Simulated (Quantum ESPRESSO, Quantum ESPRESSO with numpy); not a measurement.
**What limits the mobility in AlP**

Estimate the carrier mobilities of AlP from masses, dielectric constants, phonons and deformation potentials.

Program: Quantum ESPRESSO 7.5. Level of theory: DFT LDA, scalar-relativistic, plane waves, GBRV ultrasoft pseudopotentials. Results are calculated unless marked as measured.

The database entry behind the starting cell differs from later determinations by our own check (0.1 to 0.3 % short, probably kX units), so it need not match the best structure at ambient conditions.

### 1. The structure

Symmetry: F-43m, No. 216, cubic system. The conventional cell has a = 5.451 Å, b = 5.451 Å, c = 5.451 Å, α = 90.00°, β = 90.00°, γ = 90.00°. Nearest to Al lie 4 P at 2.36 Å. Nearest to P lie 4 Al at 2.36 Å. Farther neighbours are not listed.

Coordinates:

```cif
data_structure
_symmetry_space_group_name_H-M 'P 1'
_symmetry_Int_Tables_number 1
_cell_length_a 3.8544
_cell_length_b 3.8544
_cell_length_c 3.8544
_cell_angle_alpha 60.000
_cell_angle_beta 60.000
_cell_angle_gamma 60.000
_cell_volume 40.49
loop_
_atom_site_label
_atom_site_type_symbol
_atom_site_fract_x
_atom_site_fract_y
_atom_site_fract_z
_atom_site_occupancy
Al1 Al 0.00000 0.00000 0.00000 1
P2 P 0.25000 0.25000 0.25000 1
```

### 2. Ground state

The self-consistent density of the unstrained cell, on which its band runs build.

The input, scf.in:

```
&control
   calculation = 'scf'
   prefix = 'x'
   outdir = './tmp'
   pseudo_dir = './pseudo'
   tprnfor = .true.
   tstress = .true.
/
&system
   ibrav = 0
   nat = 2
   ntyp = 2
   ecutwfc = 40.0
   ecutrho = 240.0
   occupations = 'fixed'
   nbnd = 6
/
&electrons
   conv_thr = 1.0d-12
   mixing_beta = 0.7
   electron_maxstep = 100
/
ATOMIC_SPECIES
 Al     26.9815  Al.upf
 P      30.9738  P.upf
CELL_PARAMETERS angstrom
     0.000000000    2.725500000    2.725500000
     2.725500000    0.000000000    2.725500000
     2.725500000    2.725500000    0.000000000
ATOMIC_POSITIONS crystal
 Al     0.000000000   0.000000000   0.000000000
 P      0.250000000   0.250000000   0.250000000
K_POINTS automatic
 8 8 8 0 0 0
```

Launch:

```sh
OMP_NUM_THREADS=1 mpirun -n 4 pw.x -nk 4 -in scf.in > scf.out
```

What it wrote:

```text
Program PWSCF v.7.5

     This program is part of the open-source Quantum ESPRESSO suite
     for quantum simulation of materials; please cite
         "P. Giannozzi et al., J. Phys.:Condens. Matter 21 395502 (2009);
         "P. Giannozzi et al., J. Phys.:Condens. Matter 29 465901 (2017);
         "P. Giannozzi et al., J. Chem. Phys. 152 154105 (2020);
     in publications or presentations arising from this work. More details at

     Message from routine setup:
[...]
Total force =     0.000000     Total SCF correction =     0.000000

     Computing stress (Cartesian axis) and pressure

          total   stress  (Ry/bohr**3)                   (kbar)     P=       -9.02
[...]
0.00000000  -0.00006130   0.00000000            0.00       -9.02        0.00
   0.00000000   0.00000000  -0.00006130            0.00        0.00       -9.02

     Writing all to output data dir ./tmp/x.save/ :
     XML data file, charge density, pseudopotentials, collected wavefunctions

   JOB DONE.
[key lines of the parts left out:]
!    total energy              =     -22.29324856 Ry
convergence has been achieved in  10 iterations
```

Wall time 2.8 s (4 MPI ranks of Intel Xeon Platinum 8488C (Sapphire Rapids), shared host); peak memory 0.08 GiB; 10 s of CPU time.

Numbers from this step:

| Quantity | Value |
| --- | --- |
| free energy | -303.3151 eV |
| energy per atom | -151.6575 eV |
| volume per atom | 20.25 Å³ |
| pressure | -0.9020 GPa |
| gap on the ground-state mesh | 1.434 eV |

At this level the gap is 1.43 eV on the k-mesh of the self-consistent run, which can miss the band edges.

### 3. Curvature at the band edges

The curvature is taken from levels at small steps around each extremum, in 13 directions and at two step lengths.

The input, bands.in:

```
&control
  verbosity = 'high'
   calculation = 'bands'
   prefix = 'x'
   outdir = './tmp'
   pseudo_dir = './pseudo'
/
&system
  nbnd = 12
   ibrav = 0
   nat = 2
   ntyp = 2
   ecutwfc = 40.0
   ecutrho = 240.0
   occupations = 'fixed'
/
&electrons
  diago_full_acc = .true.
  diago_thr_init = 1.0d-9
   conv_thr = 1.0d-12
   mixing_beta = 0.7
   electron_maxstep = 100
/
ATOMIC_SPECIES
 Al     26.9815  Al.upf
 P      30.9738  P.upf
CELL_PARAMETERS angstrom
     0.000000000    2.725500000    2.725500000
     2.725500000    0.000000000    2.725500000
     2.725500000    2.725500000    0.000000000
ATOMIC_POSITIONS crystal
 Al     0.000000000   0.000000000   0.000000000
 P      0.250000000   0.250000000   0.250000000
K_POINTS crystal
 106
   0.000000000 -0.500000000 -0.500000000 1
   0.000000000 -0.482648928 -0.482648928 1
   0.017351072 -0.500000000 -0.482648928 1
   0.017351072 -0.482648928 -0.500000000 1
   0.012269061 -0.487730939 -0.475461879 1
  -0.012269061 -0.487730939 -0.500000000 1
   0.012269061 -0.475461879 -0.487730939 1
  -0.012269061 -0.500000000 -0.487730939 1
      [... 98 more points cut here ...]
```

Launch:

```sh
OMP_NUM_THREADS=1 mpirun -n 4 pw.x -nk 4 -in bands.in > bands.out
```

What it wrote:

```text
[banner, memory and clock lines left out]
Program PWSCF v.7.5

     Atomic positions and unit cell read from directory:
     ./tmp/x.save/

     Message from routine setup:
     using ibrav=0 with symmetry is DISCOURAGED, use correct ibrav instead

     G-vector sticks info

     bravais-lattice index     =            0
     lattice parameter (alat)  =       7.2838  a.u.
     unit-cell volume          =     273.2531 (a.u.)^3
     number of atoms/cell      =            2
     number of atomic types    =            2
     number of electrons       =         8.00
[...]
16.6461  16.9490  16.9490  17.6390

          k =-0.7071 0.0245-0.0000 (  1162 PWs)   bands (ev):

    -4.3006  -0.5146   2.7123   2.7150   6.3364   7.2202  15.6769  15.7446
    16.4303  16.8266  17.0868  17.7759

          k =-0.7071-0.0000 0.0245 (  1162 PWs)   bands (ev):

    -4.3006  -0.5146   2.7123   2.7150   6.3364   7.2202  15.6769  15.7446
    16.4303  16.8266  17.0868  17.7759

     [... levels at further points cut ...]
          k = 0.0106-0.0106-0.0106 (  1209 PWs)   bands (ev):

    -6.6890   4.8516   4.8745   4.8745   8.0068   9.3312   9.3346   9.3346
    13.6659  13.6659  14.7975  16.9623

     XML data file, pseudopotentials, collected wavefunctions
```

Elapsed: 7 s, on 4 MPI ranks; peak memory 0.08 GiB.

Numbers from this step:

```yaml
gap: 1.434 eV
least_direct_gap_at_the_extrema: 3.111 eV
```

Principal masses from central differences at 0.008 and 0.03 1/Å; none where several bands meet, where no mass tensor could be fitted or where the gap at the point is too small for a parabola; 0.04 and 0.08 1/Å away from Γ, extrapolated to zero step, since the plane-wave count jumps with k. Band extrema:

```
      band  point  k1    k2    k3  valleys in the zone  degeneracy  E - E_VBM (eV)  direct gap there (eV)  m1 (m_e)  m2 (m_e)  m3 (m_e)  DOS mass of one valley (m_e)  conductivity mass (m_e)  non-parabolicity (1/eV)
conduction      X   0  -0.5  -0.5                    3           1           1.434                  3.584     0.242     0.242     0.793                          0.36                    0.315                        -
   valence      Γ   0     0     0                    1           3               0                  3.111         -         -         -                             -                        -                        -
```

The refined gap is 1.434 eV, within a few meV of the value on the ground-state mesh. The valence top is threefold here, which spin–orbit coupling would split.

### 4. Deformation potentials

Levels of different cells share no zero. Differences between bands need none; single edges are taken against the potential at the nuclei.

This step: DFT LDA, scalar-relativistic, plane waves, GBRV ultrasoft pseudopotentials (Quantum ESPRESSO with numpy post-processing).

Numbers from this step:

| Quantity | Value |
| --- | --- |
| bulk modulus | 86.7 GPa |
| conduction volume potential | 3.962 eV, from the electrostatic potential at the nuclei |
| valence volume potential | 2.063 eV, from the electrostatic potential at the nuclei |
| C11 | 129.8 GPa |
| C12 | 64.9 GPa |
| C44 | 61.7 GPa |
| shear deformation potential b | -1.593 eV (Bir-Pikus, valence band at Γ) |
| shear deformation potential d | -4.789 eV (Bir-Pikus, valence band at Γ) |
| Ξu of the X valleys | 5.305 eV, Herring-Vogt Xi_u of that conduction valley |
| effective acoustic potentials | 5.45, 6.87 eV, electrons and holes, as the scattering model takes them: the volume part, with a shear part where a uniaxial potential or b and d were obtained; below cubic symmetry the r.m.s. over the strain directions that were run, each counted once |
| volume deformation potential of the gap | 1.9 eV, dE_gap/dlnV |
| pressure coefficient of the gap | -21.9 meV/GPa |

Central differences at +-0.01; hydro per unit volume strain; trig: xy = yz = xz; mean over a degenerate set; potential at the nuclei: smooth potential under a Gaussian of 0.2 Å, mean over atoms; neither reference gives absolute potentials. Deformation, by row:

```
strain        band  point  kx (Å⁻¹)  ky (Å⁻¹)  kz (Å⁻¹)  dE/d(strain), from the electrostatic potential at the nuclei (eV)  the same from the deepest semicore band (eV)  lowest branch less the mean (eV)  highest branch less the mean (eV)
 hydro  conduction      X    -1.153         0         0                                                              3.962                                             -                                 -                                  -
 hydro     valence      Γ         0         0         0                                                              2.063                                             -                                 0                                  0
    zz  conduction      X    -1.153         0         0                                                              2.192                                             -                                 -                                  -
    zz  conduction      X         0         0    -1.153                                                              7.497                                             -                                 -                                  -
    zz     valence      Γ         0         0         0                                                              2.063                                             -                            -3.186                              1.593
  trig  conduction      X    -1.153         0         0                                                              0.065                                             -                                 -                                  -
  trig     valence      Γ         0         0         0                                                             -0.002                                             -                            -16.59                              8.294
```

One per cent more volume, by uniform scaling, moves the gap of 1.43 eV by +19 meV.

### 5. Zone-centre phonons and dielectric response

Polar scattering is set by the two dielectric constants and the longitudinal optical modes, which linear response at the zone centre gives.

This step: DFT LDA, scalar-relativistic, plane waves, GBRV ultrasoft pseudopotentials (Quantum ESPRESSO 7.5).

The input, ph.in:

```
phonons
&inputph
   prefix = 'x'
   outdir = './tmp'
   fildyn = 'g.dyn'
   tr2_ph = 1.0d-16
   epsil = .true.
/
0.000000000 0.000000000 0.000000000
```

scf.in is that of step 2.

Launch:

```sh
OMP_NUM_THREADS=1 mpirun -n 4 ph.x -nk 4 -in ph.in > ph.out
```

What it wrote:

```text
[banner, memory and clock lines left out]
Program PHONON v.7.5

     ./tmp/x.save/

     IMPORTANT: XC functional enforced from input :
     Exchange-correlation= PZ
                           (   1   1   0   0   0   0   0)
     Any further DFT definition will be discarded
     Please, verify this is what you really want

     G-vector sticks info

     Reading collected, re-writing distributed wavefunctions in ./tmp/

     Number and degeneracy of irreps per q-point
       N         xq(1)         xq(2)         xq(3)   N irreps
[...]
freq (    1) =      -0.278074 [THz] =      -9.275559 [cm-1]
     freq (    2) =      -0.278074 [THz] =      -9.275559 [cm-1]
     freq (    3) =      -0.278074 [THz] =      -9.275559 [cm-1]
     freq (    4) =      13.071692 [THz] =     436.024709 [cm-1]
     freq (    5) =      13.071692 [THz] =     436.024709 [cm-1]
     freq (    6) =      13.071692 [THz] =     436.024709 [cm-1]
 **************************************************************************

     Mode symmetry, T_d (-43m)  point group:

     freq (   1-   3) =         -9.3  [cm-1]   --> T_2  G_15 P_4   I+R
     freq (   4-   6) =        436.0  [cm-1]   --> T_2  G_15 P_4   I+R
```

It took 17 s on 4 MPI ranks; peak memory 0.28 GiB; 66 s of CPU time.

This step gave:

```yaml
gamma_frequencies: -9.28, -9.28, -9.28, 436.0, 436.0, 436.0 cm⁻¹ (negative: imaginary), no sum rule, no LO-TO term
gamma_symmetry: T_2 G_15 P_4 I+R, T_2 G_15 P_4 I+R, T_2 G_15 P_4 I+R, T_2 G_15 P_4 I+R, T_2 G_15 P_4 I+R, T_2 G_15 P_4 I+R
```

ε∞:

```
8.65 0.00 0.00
0.00 8.65 0.00
0.00 0.00 8.65
```

Born charge (rows field, columns displacement), before the sum rule (e), principal values of the symmetric part by kind of site:

```
atom  atoms with these values    low  middle   high   mean
 Al1                        1   2.21    2.21   2.21   2.21
  P2                        1  -2.26   -2.26  -2.26  -2.26
```

In full for P2:

```
-2.26  0.00  0.00
 0.00 -2.26  0.00
 0.00  0.00 -2.26
```

Normalised displacements of the dynamical-matrix file; no sum rule. The modes at Γ (shares of kinetic energy by element, %) (negative means imaginary):

```
mode  frequency (cm⁻¹)          symmetry  Al %  P %
   1              -9.3  T_2 G_15 P_4 I+R    47   53
   2              -9.3  T_2 G_15 P_4 I+R    47   53
   3              -9.3  T_2 G_15 P_4 I+R    47   53
   4             436.0  T_2 G_15 P_4 I+R    53   47
   5             436.0  T_2 G_15 P_4 I+R    53   47
   6             436.0  T_2 G_15 P_4 I+R    53   47
```

Displacements in mode 4 (436.0 cm⁻¹), the largest set to 1:
```
Al1 -1.00 -0.31  0.19
P2   0.87  0.27 -0.17
```

The three lowest modes stand at up to 9 cm⁻¹ in size, where pure translations would give zero. The sum of the Born charges reaches 0.05 e in its largest component instead of zero, a small numerical miss.

### 6. Modes, infrared intensities and the static constant

The dynamical matrix is diagonalised with the sum rule, and the modes' dipoles give the ionic part of the static constant.

The input, dynmat.in:

```
&input
   fildyn = 'g.dyn'
   asr = 'simple'
   fileig = 'dynmat.eig'
   lperm = .true.
/
```

Launch:

```sh
dynmat.x -in dynmat.in > dynmat.out
```

What it wrote:

```text
[banner, memory and clock lines left out]
Program DYNMAT v.7.5

     Reading Dynamical Matrix from file g.dyn
     ...Force constants read
     ...epsilon and Z* read
     A direction for q was not specified:TO-LO splitting will be absent

     Polarizability (A^3 units)
     multiply by 0.281810 for Clausius-Mossotti correction
        24.635617   -0.000000   -0.000000
        -0.000000   24.635617    0.000000
        -0.000000    0.000000   24.635617

     IR activities are in (D/A)^2/amu units

# mode   [cm-1]    [THz]      IR
    1      0.00    0.0000    0.0000
    2      0.00    0.0000    0.0000
    3      0.00    0.0000    0.0000
    4    436.12   13.0746    7.9640
    5    436.12   13.0746    7.9640
    6    436.12   13.0746    7.9640

Electronic dielectric permittivity tensor (relative, adimensional)
[...]
... with zone-center polar mode contributions
[...]
0.000000   10.850960    0.000000
         0.000000    0.000000   10.850960
```

Elapsed: 0.6 s, on 1 thread; peak memory 0.28 GiB.

Numbers from this step:

```
frequencies : 0, 0, 0, 436.1, 436.1, 436.1 cm⁻¹
```

Unit eigenvectors of the mass-weighted matrix after the sum rule; no LO-TO term. Modes at Γ, with each element's share of the kinetic energy:

```
mode  frequency (cm⁻¹)          symmetry  Al %  P %
   1               0.0  T_2 G_15 P_4 I+R    47   53
   2               0.0  T_2 G_15 P_4 I+R    47   53
   3               0.0  T_2 G_15 P_4 I+R    47   53
   4             436.1  T_2 G_15 P_4 I+R    53   47
   5             436.1  T_2 G_15 P_4 I+R    53   47
   6             436.1  T_2 G_15 P_4 I+R    53   47
```

Each mode apart, no LO-TO term. Lines of the infrared spectrum (strongest = 100):

```
position (cm⁻¹)  lines merged             label  IR intensity, relative
            436             3  T_2 G_15 P_4 I+R                     100
```

ε₀ (ions relaxed, fixed cell):

```
10.85  0.00  0.00
 0.00 10.85  0.00
 0.00  0.00 10.85
```

The highest mode in this list at Γ, 436.1 cm⁻¹, has its largest share on Al (53 % of the kinetic energy). The infrared spectrum is led by the line at 436 cm⁻¹ (T_2 G_15 P_4 I+R).

### 7. Zone-centre modes with the field of longitudinal waves

The input, dynmat.in:

```
&input
   fildyn = 'g.dyn'
   asr = 'simple'
   fileig = 'dynmat.eig'
   q(1) = 1.0
   q(2) = 0.0
   q(3) = 0.0
/
```

Launch:

```sh
dynmat.x -in dynmat.in > dynmat.out
```

What it wrote:

```text
[banner, memory and clock lines left out]
Program DYNMAT v.7.5

     Reading Dynamical Matrix from file g.dyn
     ...Force constants read
     ...epsilon and Z* read

     Polarizability (A^3 units)
     multiply by 0.281810 for Clausius-Mossotti correction
        24.635617   -0.000000   -0.000000
        -0.000000   24.635617    0.000000
        -0.000000    0.000000   24.635617

     IR activities are in (D/A)^2/amu units

# mode   [cm-1]    [THz]      IR
    1     -0.00   -0.0000    0.0000
    2      0.00    0.0000    0.0000
    3      0.00    0.0000    0.0000
    4    436.12   13.0746    7.9640
    5    436.12   13.0746    7.9640
    6    488.59   14.6476    7.9640
```

Elapsed: 0.6 s, on 1 thread; peak memory 0.28 GiB.

Numbers from this step:

```yaml
frequencies: 0, 0, 0, 436.1, 436.1, 488.6 cm⁻¹
```

[end of part 1 of 2]

[Launcher and loader lines and one remark on files are left out of these logs.]

[Logs are printed without paths, hosts, clocks, repeated set-up lines and the standing remarks that a program may print on its own settings, such as how far it seeks lower states.]

[Hosts, paths, dates, database ids (printed as entryN), source tags and the programs' standing remarks are cut or masked in the printed files.]
